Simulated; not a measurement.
# Collinear magnetic orders of LaNiO3

Wanted: the moments of LaNiO3 and the energy of each order that was tried.

Program: an electronic-structure code. Level of theory: LDA with U = 6 eV on Ni d; plane-wave spin-polarised DFT, collinear, default PAW files, self-consistent single point. Results are calculated unless marked as measured.

## (1) Starting point

The structure is cubic, space group Pm-3m (No. 221). Conventional cell: a = 3.857 Å, b = 3.857 Å, c = 3.857 Å, α = 90.00°, β = 90.00°, γ = 90.00°. Nearest to La lie 12 O at 2.73 Å. Nearest to Ni lie 6 O at 1.93 Å. Nearest to O lie 2 Ni at 1.93 Å and 4 La at 2.73 Å. Farther neighbours and most contacts between anions are not listed.

## (2) Start 1: ferro +

The first start has every moment pointing the same way.

Contents of input.yaml:

```yaml
crystal:
  lattice:
    - [3.856999, 0.0, 0.0]
    - [0.0, 3.856999, 0.0]
    - [0.0, 0.0, 3.856999]
  atoms:
    - { symbol: La, position: [0.5, 0.5, 0.5] }
    - { symbol: Ni, position: [0.0, 0.0, 0.0], spin: 2.0 }
    - { symbol: O, position: [0.5, 0.0, 0.0] }
    - { symbol: O, position: [0.0, 0.5, 0.0] }
    - { symbol: O, position: [0.0, 0.0, 0.5] }
magnetization:
  spin_polarized: true
kpoints:
  mp_grid: { grid: [6, 6, 6] }
hamiltonian:
  xc: lda
  hubbard:
    sites: [{ species: Ni, l: d, u_eff: 6.0 }]
    projectors: ortho-atomic
scf:
  occupations: { method: fermi_dirac, width: 0.1 }
checkpoint:
  write: ground.run
  compress: false
  write_wavefunctions: false
  write_every: 100000
```

Launch:

```console
> dft run input.yaml --threads 4 --pin off --max-ram 8192MiB --backend cpu --events-out ev --progress --plain --runs-dir out
```

Numbers of over 12 decimals in the logs are rounded to 6 here.

The program printed:

```text
Engine: dft, x86_64-unknown-linux-gnu
Pseudopotentials: kind: paw
Pseudopotential: La, paw, valence charge 11, recommended cutoff 420 eV (normal), La.paw
Pseudopotential: Ni, paw, valence charge 18, recommended cutoff 420 eV (normal), Ni.paw
Pseudopotential: O, paw, valence charge 6, recommended cutoff 420 eV (normal), O.paw
Functional definition: SPW92
  exchange = slater_x
  correlation = pw_c
Crystal: 5 atoms, lattice volume = 57.378 Å³
Basis set: ecut = 420 eV, 1141 PW (Γ)
Bands: 30, of which v1, the nominal top of the filled ones, is band 24 counted from 1 (23 counted from 0)
Symmetry: 48 space group operations
Space group: Pm-3m (ITA 221), of the structure as read, at distance tolerance 3.9e-5 Å
Magnetic group: BNS 221.92 (UNI 1594), of the structure as read, at distance tolerance 3.9e-5 Å
k-points: 20 of 216
Non-local potential: La, projectors of the file, l = 0: 3, l = 1: 2, l = 2: 2, l = 3: 3
Non-local potential: Ni, projectors of the file, l = 0: 3, l = 1: 2, l = 2: 3, l = 3: 1
Non-local potential: O, projectors of the file, l = 0: 2, l = 1: 2, l = 2: 1
PAW form: soft (Blöchl's): semilocal exchange-correlation on the pseudo side does not see the compensation charge
PAW frozen core: La, regenerated for the run's functional, and the local potential with it (the file was generated under x = pbe(κ = 0.804, μ = 0.219515), c = pbe(β = 0.066725))
PAW frozen core: Ni, regenerated for the run's functional, and the local potential with it (the file was generated under x = pbe(κ = 0.804, μ = 0.219515), c = pbe(β = 0.066725))
PAW frozen core: O, regenerated for the run's functional, and the local potential with it (the file was generated under x = pbe(κ = 0.804, μ = 0.219515), c = pbe(β = 0.066725))
PAW one-centre angular grid: La, 590 points (default); XC on 64 Gauss nodes
PAW one-centre angular grid: Ni, 590 points (default); XC on 64 Gauss nodes
PAW one-centre angular grid: O, 110 points (default); XC on 64 Gauss nodes
Initial density: superposition of atomic densities (chi_scale 0.1, normalization cell, long waves kept (reshape's long-wave potential 0.00 eV rms))
Starting moments: Σ|m| = 2 μB on 1 of 5 sites
Initial wavefunctions: pseudopotential atomic-orbital guess
Functional: x = slater, c = lda
SCF iter   1: F=—  HF=-13517.065373 eV  |F-HF|=—  |Δ(HF+E_count)|=         —  Δρ=1.97e-1 (↑6.27e-2 ↓1.97e-1)  dr2=2.30e1  dr2_m=4.27e0  M=0.464 μB ∫|m|=0.504 μB  β_m=0.30  ethr=3.10e-3  ⟨swp⟩=4.0  Hψ=4043  notcnv=0
preconditioner: auto → Kerker (q_TF=auto, 2.639 Å⁻¹)  [metal: Δε(μ)=0.019 eV  Ē_g=9.633 eV  σ=0.100 eV  W_gap=0.05  n_scr=18 (ndim 8)  ℏωp=29.8 eV  f_vac=0.000  D(μ)=2.51/eV (n_scr^D=18)]
spin=Collinear: Kerker preconditioning applied to the charge; magnetization (m = ρ↑ − ρ↓) channel mixes plain (no charge-response kernel on spin).
SCF iter   2: F=—  HF=-13515.414857 eV  |F-HF|=—  |Δ(HF+E_count)|=    1.65e0  Δρ=5.21e-2 (↑5.21e-2 ↓4.72e-2)  dr2=2.08e0  dr2_m=1.54e-1  M=1.277 μB ∫|m|=1.334 μB  β_m=0.30  ethr=3.10e-3  ⟨swp⟩=3.2  Hψ=2965  notcnv=0
SCF iter   3: F=—  HF=-13515.570077 eV  |F-HF|=—  |Δ(HF+E_count)|=   1.55e-1  Δρ=3.34e-2 (↑2.89e-2 ↓3.34e-2)  dr2=3.23e-1  dr2_m=2.27e-1  M=1.019 μB ∫|m|=1.163 μB  β_m=0.30  ethr=3.10e-3  ⟨swp⟩=2.5  Hψ=2685  notcnv=0
SCF iter   4: F=—  HF=-13515.894975 eV  |F-HF|=—  |Δ(HF+E_count)|=   3.25e-1  Δρ=2.26e-2 (↑9.28e-3 ↓2.26e-2)  dr2=1.13e-1  dr2_m=1.10e-1  M=0.990 μB ∫|m|=1.175 μB  β_m=1.00  ethr=6.88e-4  ⟨swp⟩=2.7  Hψ=2665  notcnv=0  defer=28
SCF iter   5: F=—  HF=-13516.060469 eV  |F-HF|=—  |Δ(HF+E_count)|=   1.65e-1  Δρ=1.31e-2 (↑4.34e-3 ↓1.31e-2)  dr2=1.33e-1  dr2_m=1.10e-2  M=1.004 μB ∫|m|=1.271 μB  β_m=1.00  ethr=2.41e-4  ⟨swp⟩=2.1  Hψ=2407  notcnv=0  defer=40
SCF iter   6: F=—  HF=-13516.184965 eV  |F-HF|=—  |Δ(HF+E_count)|=   1.24e-1  Δρ=5.39e-3 (↑2.77e-3 ↓5.39e-3)  dr2=3.44e-2  dr2_m=1.65e-3  M=1.002 μB ∫|m|=1.314 μB  β_m=1.00  ethr=2.41e-4  ⟨swp⟩=2.1  Hψ=1927  notcnv=0  defer=43
SCF iter   7: F=—  HF=-13516.247492 eV  |F-HF|=—  |Δ(HF+E_count)|=   6.25e-2  Δρ=5.64e-3 (↑5.64e-3 ↓4.36e-3)  dr2=3.27e-2  dr2_m=2.73e-4  M=1.002 μB ∫|m|=1.331 μB  β_m=0.30  ethr=7.32e-5  ⟨swp⟩=2.0  Hψ=2062  notcnv=0  defer=45
Mixer restart at iter 7: flushing history
spin-set hold released at iteration 7 (site moments contracting): the magnetisation degrees of freedom join the quasi-Newton model from the next iteration; the mixer history was flushed
SCF iter   8: F=—  HF=-13516.276949 eV  |F-HF|=—  |Δ(HF+E_count)|=   2.95e-2  Δρ=2.80e-3 (↑1.32e-3 ↓2.80e-3)  dr2=2.85e-3  dr2_m=1.82e-3  M=1.001 μB ∫|m|=1.369 μB  β_m=0.46  ethr=6.95e-5  ⟨swp⟩=2.1  Hψ=1873  notcnv=0  defer=45
SCF iter   9: F=—  HF=-13516.306421 eV  |F-HF|=—  |Δ(HF+E_count)|=   2.95e-2  Δρ=2.90e-3 (↑2.28e-3 ↓2.90e-3)  dr2=1.75e-3  dr2_m=3.24e-3  M=1.001 μB ∫|m|=1.408 μB  β_m=0.66  ethr=6.05e-6  ⟨swp⟩=2.1  Hψ=2128  notcnv=0  defer=45
[...]
SCF iter  14: F=—  HF=-13516.327541 eV  |F-HF|=—  |Δ(HF+E_count)|=   3.35e-5  Δρ=1.85e-4 (↑8.27e-5 ↓1.85e-4)  dr2=3.57e-5  dr2_m=4.80e-6  M=1.002 μB ∫|m|=1.530 μB  β_m=0.72  ethr=4.14e-7  ⟨swp⟩=2.1  Hψ=2073  notcnv=0  defer=45
SCF iter  15: F=—  HF=-13516.327533 eV  |F-HF|=—  |Δ(HF+E_count)|=   8.30e-6  Δρ=7.90e-5 (↑7.90e-5 ↓4.40e-5)  dr2=6.65e-6  dr2_m=3.71e-7  M=1.002 μB ∫|m|=1.531 μB  β_m=0.86  ethr=7.59e-8  ⟨swp⟩=2.1  Hψ=1786  notcnv=0  defer=45
SCF iter  16: F=—  HF=-13516.327531 eV  |F-HF|=—  |Δ(HF+E_count)|=         —  Δρ=7.38e-6 (↑6.53e-6 ↓7.38e-6)  dr2=1.48e-7  dr2_m=7.00e-9  M=1.002 μB ∫|m|=1.531 μB  β_m=1.00  ethr=1.41e-8  ⟨swp⟩=2.0  Hψ=1796  notcnv=0  defer=45
Mixer restart at iter 16: flushing history
SCF iter  17: F=—  HF=-13515.119892 eV  |F-HF|=—  |Δ(HF+E_count)|=         —  Δρ=7.88e-2 (↑9.68e-3 ↓7.88e-2)  dr2=2.56e0  dr2_m=8.98e-1  M=0.620 μB ∫|m|=0.787 μB  ethr=1.06e-4  ⟨swp⟩=1.9  Hψ=1835  notcnv=0  defer=39
Mixer restart at iter 17: flushing history
SCF iter  18: F=—  HF=-13516.327531 eV  |F-HF|=—  |Δ(HF+E_count)|=         —  Δρ=7.20e-6 (↑6.48e-6 ↓7.20e-6)  dr2=1.50e-7  dr2_m=6.21e-9  M=1.002 μB ∫|m|=1.531 μB  β_m=0.86  ethr=3.15e-10  ⟨swp⟩=8.6  Hψ=4978  notcnv=0  defer=2
SCF iter  19: F=—  HF=-13516.327531 eV  |F-HF|=—  |Δ(HF+E_count)|=   8.98e-9  Δρ=7.57e-6 (↑7.57e-6 ↓6.60e-6)  dr2=1.12e-7  dr2_m=6.36e-10  M=1.002 μB ∫|m|=1.531 μB  β_m=0.93  ethr=3.15e-10  ⟨swp⟩=2.2  Hψ=1909  notcnv=0  defer=4
SCF iter  20: F=—  HF=-13516.327531 eV  |F-HF|=—  |Δ(HF+E_count)|=   1.13e-8  Δρ=1.12e-5 (↑1.05e-5 ↓1.12e-5)  dr2=1.59e-7  dr2_m=6.69e-10  M=1.002 μB ∫|m|=1.531 μB  β_m=0.69  ethr=2.38e-10  ⟨swp⟩=2.0  Hψ=2068  notcnv=0  defer=4
SCF iter  21: F=-13516.327531 eV  HF=-13516.327531 eV  |F-HF|=4.07e-10  |Δ(HF+E_count)|=   3.70e-8  Δρ=1.39e-6 (↑9.61e-7 ↓1.39e-6)  dr2=2.44e-9  dr2_m=7.85e-11  M=1.002 μB ∫|m|=1.531 μB  ethr=2.13e-10  ⟨swp⟩=1.8  Hψ=3417  notcnv=0
SCF 1 converged in 21 iterations: F = -13516.327531 eV  dr2 = 2.44e-9
  greatest PAW one-centre occupation: 1.002 electrons in one spin orbital (limit 2), on the Ni atom at site 1 (counted from 0), in its partial waves of l = 1
SCF converged after 21 iterations
Magnetization: 1.0016 μB (24.0008 up, 22.9992 down)
Absolute magnetization: 1.5315 μB (∫|ρ↑−ρ↓|, with the PAW one-centre terms)
Spin contamination: 0.1886 ħ² per cell (⟨S²⟩ above its minimum at these occupations)
Per-site moments (μB) at R_I (Å): [(0.00376681, 1.125015), (1.199149, 0.79550604375), (-0.080554, 0.79550604375), (-0.080554, 0.79550604375), (-0.080554, 0.79550604375)]
Free energy (F): -13516.327531 eV
Harris-Foulkes:  -13516.327531 eV  (|F-HF|=4.07e-10)
Internal energy: -13516.307680 eV  (E = F + TS)
E sigma→0 (E₀):  -13516.317606 eV
Entropy (-TS):   -0.019851 eV (-3.970 meV/atom)
Fermi energy:    12.088075 eV
--- Per-component energies (eV) ---
  E_band       = -348.459566
  E_kinetic    = 987.780202
  E_local      = -5841.974427  (includes V_loc(G=0)·N_el)
  E_nonlocal   = 886.746341
  E_hartree    = 2434.055330
  E_xc         = -439.657213
  E_vxc        = -535.584110  (∫ρ·V_xc dr)
  E_hubbard    = 1.923267  (on-site DFT+U / exact-exchange correction)
  E_vhub       = -21.037888  (the Hubbard potential's part of the band-sum identity)
  E_paw        = -7243.030792  (= ΣΔE_a)
  E_vpaw       = -692.508773  (= ΣTr[D̂ρ^β])
  E_aug_tail   = 0.007557  (compensation charges beyond the density's cutoff)
  E_ewald      = -4303.205546
  E_core_change = 1.047601  (= ΣΔE_core)
  E_smearing   = -0.019851  (= −TS)
  E_closure    = -0.000000  (closes the sum)
  Σ components = -13516.327531   (vs F -13516.327531, Δ=0.00e0)
Occupation matrices written to <dir>
```

Wall time 1.2 s (4 threads of AMD EPYC 9R45 (Zen 5), shared host); peak memory 0.5 GiB.

Reading the cycles: dr2 is the Hartree energy of the density residual (eV), the measure of convergence; HF is the Harris–Foulkes estimate of the energy, which meets the free energy F at convergence.

Site moment by atom:

| atom | site moment (μB) |
| --- | --- |
| La1 | 0.00 |
| Ni2 | 1.20 |
| O3 | -0.08 |
| O4 | -0.08 |
| O5 | -0.08 |

The run ends ferromagnetic, with moments up to 1.20 μB.

## (3) Run 2 (antiferro q=(1/2,1/2,1/2) +−)

Wavevectors q are in fractions of the reciprocal vectors of the first cell as typed.

Opposed moments come next; the k mesh has the same density, so that energies compare.

To compare like with like, the orbital state of the lowest run so far is carried over.

The cell is doubled to 10 atoms to hold this order.

Contents of input.yaml:

```yaml
crystal:
  lattice:
    - [7.713998, 0.0, 0.0]
    - [3.856999, 3.856999, 0.0]
    - [3.856999, 0.0, 3.856999]
  atoms:
    - { symbol: La, position: [0.75, 0.5, 0.5] }
    - { symbol: La, position: [0.25, 0.5, 0.5] }
    - { symbol: Ni, position: [0.0, 0.0, 0.0], spin: 2.0 }
    - { symbol: Ni, position: [0.5, 0.0, 0.0], spin: -2.0 }
    - { symbol: O, position: [0.25, 0.0, 0.0] }
    - { symbol: O, position: [0.75, 0.0, 0.0] }
    - { symbol: O, position: [0.75, 0.5, 0.0] }
    - { symbol: O, position: [0.25, 0.5, 0.0] }
    - { symbol: O, position: [0.75, 0.0, 0.5] }
    - { symbol: O, position: [0.25, 0.0, 0.5] }
magnetization:
  spin_polarized: true
kpoints:
  mp_grid: { grid: [3, 6, 6] }
hamiltonian:
  xc: lda
  hubbard:
    occupation_matrices:
      a1_more:
        matrix:
          - [0.8804, 0.0, 0.0, 0.0, 0.0]
          - [0.0, 0.9962, 0.0, 0.0, 0.0]
          - [0.0, 0.0, 0.9962, 0.0, 0.0]
          - [0.0, 0.0, 0.0, 0.8804, 0.0]
          - [0.0, 0.0, 0.0, 0.0, 0.9962]
      a1_less:
        matrix:
          - [0.2805, 0.0, 0.0, 0.0, 0.0]
          - [0.0, 0.9948, 0.0, 0.0, 0.0]
          - [0.0, 0.0, 0.9948, 0.0, 0.0]
          - [0.0, 0.0, 0.0, 0.2805, 0.0]
          - [0.0, 0.0, 0.0, 0.0, 0.9948]
    sites:
      - { site: 2, l: d, u_eff: 6.0, starting_ns: [{ spin: up, occupation_matrix: a1_more }, { spin: down, occupation_matrix: a1_less }] }
      - { site: 3, l: d, u_eff: 6.0, starting_ns: [{ spin: up, occupation_matrix: a1_less }, { spin: down, occupation_matrix: a1_more }] }
    projectors: ortho-atomic
scf:
  occupations: { method: fermi_dirac, width: 0.1 }
  lower_state_search: "off"
checkpoint:
  write: ground.run
  compress: false
  write_wavefunctions: false
  write_every: 100000
output:
  write_density: true
  write_potential: true
  elf: true
  volumetric_format: npy
```

The program printed:

```text
[...]
Crystal: 10 atoms, lattice volume = 114.757 Å³
Basis set: ecut = 420 eV, 2229 PW (Γ)
Bands: 59, of which v1, the nominal top of the filled ones, is band 47 counted from 1 (46 counted from 0)
Symmetry: 48 space group operations
[...]
k-points: 10 of 108
[...]
Starting moments: Σ|m| = 4 μB on 2 of 10 sites
Starting magnetic order: antiferromagnet; a translation exchanges its spin sublattices: spin-degenerate at every k-point
[...]
SCF iter   1: F=—  HF=-27035.422699 eV  |F-HF|=—  |Δ(HF+E_count)|=         —  Δρ=1.07e-1 (↑1.07e-1 ↓1.07e-1)  dr2=2.70e1  dr2_m=3.72e0  M=0.000 μB ∫|m|=2.007 μB  β_m=0.30  ethr=3.10e-3  ⟨swp⟩=4.0  Hψ=1857  notcnv=0
[...]
SCF iter   2: F=—  HF=-27032.122121 eV  |F-HF|=—  |Δ(HF+E_count)|=    3.30e0  Δρ=4.43e-2 (↑4.43e-2 ↓4.43e-2)  dr2=1.45e0  dr2_m=9.16e-1  M=0.000 μB ∫|m|=2.314 μB  β_m=0.30  ethr=3.10e-3  ⟨swp⟩=3.1  Hψ=1319  notcnv=0
[...]
spin=Collinear: Resta preconditioning applied to the charge; magnetization (m = ρ↑ − ρ↓) channel mixes plain (no charge-response kernel on spin).
SCF iter   3: F=—  HF=-27031.948733 eV  |F-HF|=—  |Δ(HF+E_count)|=   1.73e-1  Δρ=2.96e-2 (↑2.96e-2 ↓2.96e-2)  dr2=5.79e-1  dr2_m=5.04e-1  M=0.000 μB ∫|m|=2.280 μB  β_m=0.30  ethr=1.54e-3  ⟨swp⟩=2.9  Hψ=1089  notcnv=0  defer=3
[...]
SCF iter  15: F=-27032.036817 eV  HF=-27032.036817 eV  |F-HF|=6.55e-11  |Δ(HF+E_count)|=   2.33e-8  Δρ=1.68e-6 (↑1.68e-6 ↓1.68e-6)  dr2=4.45e-9  dr2_m=1.99e-9  M=0.000 μB ∫|m|=1.939 μB  ethr=1.06e-10  ⟨swp⟩=9.3  Hψ=2254  notcnv=0
SCF 1 converged in 15 iterations: F = -27032.036817 eV  dr2 = 4.45e-9
[...]
SCF converged after 15 iterations
Magnetization: 0.0000 μB (47.0000 up, 47.0000 down)
Absolute magnetization: 1.9391 μB (∫|ρ↑−ρ↓|, with the PAW one-centre terms)
[...]
Per-site moments (μB) at R_I (Å): [(1.446327934088399e-16, 1.125015), (-1.4098195161135588e-16, 1.125015), (0.870176, 0.79550604375), (-0.870176, 0.79550604375), (4.519498075591278e-16, 0.79550604375), (-3.111289641038162e-16, 0.79550604375), (1.0488302462183163e-17, 0.79550604375), (-6.272201211081239e-18, 0.79550604375), (-6.626847090668587e-17, 0.79550604375), (7.122752024244133e-17, 0.79550604375)]
Free energy (F): -27032.036817 eV
[...]
Internal energy: -27031.966238 eV  (E = F + TS)
E sigma→0 (E₀):  -27032.001527 eV
Entropy (-TS):   -0.070579 eV (-7.058 meV/atom)
Fermi energy:    12.142443 eV
[...]
--- Specified on-site occupations, and those of the state reported ---
  electrons in the specified blocks: 16.5896 specified, 16.7972 found
  site 2 (l=d) ↓: largest change of an orbital's occupation 0.1135; electrons 3.5454 specified, 3.7679 found; spectral distance 0.1605
  site 3 (l=d) ↑: largest change of an orbital's occupation 0.1135; electrons 3.5454 specified, 3.7679 found; spectral distance 0.1605
[...]
--- Band table (eV; the first three rows and the last of 20) ---
  k-point 0 ↑: bands = [... 43 lower, 11.3996, 11.3996, 11.5184, 11.5184, 11.5184, 15.1249, 15.1249, 15.6760, ... 8 higher]
  k-point 1 ↑: bands = [... 43 lower, 11.1917, 11.3484, 11.3484, 11.5126, 12.0202, 15.0875, 15.4387, 15.5212, ... 8 higher]
  k-point 2 ↑: bands = [... 43 lower, 11.1937, 11.2832, 11.2832, 11.5007, 11.9592, 14.3092, 15.6580, 15.6865, ... 8 higher]
  k-point 9 ↓: bands = [... 43 lower, 10.8785, 11.0183, 11.1880, 12.3907, 12.4244, 14.5983, 15.0127, 15.7552, ... 8 higher]
Occupation matrices written to <dir>
```

Run time: 1 s. Hardware: 4 threads; peak memory 0.66 GiB.

Site moment by atom:

| atom | site moment (μB) |
| --- | --- |
| La1 | 0.000 |
| La2 | 0.000 |
| Ni3 | 0.870 |
| Ni4 | -0.870 |
| O5 | 0.000 |
| O6 | 0.000 |
| O7 | 0.000 |
| O8 | 0.000 |
| O9 | 0.000 |
| O10 | 0.000 |

The run ends antiferromagnetic, with moments up to 0.870 μB, 61.8 meV an atom above the first run in free energy.

(Part 1 of 2 ends here.)

[Logs and program files are shortened in this print: banners, set-up blocks, solver, clock and traceback lines can be left out without a mark of their own.]

[Logs are printed without paths, hosts, clocks, repeated set-up lines and the standing remarks that a program may print on its own settings, such as how far it seeks lower states.]

[Hosts, paths, dates, database ids (printed as entryN), source tags and the programs' standing remarks are cut or masked in the printed files.]

[Where a cell is said to come from a database of computed structures, the database is the Materials Project.]
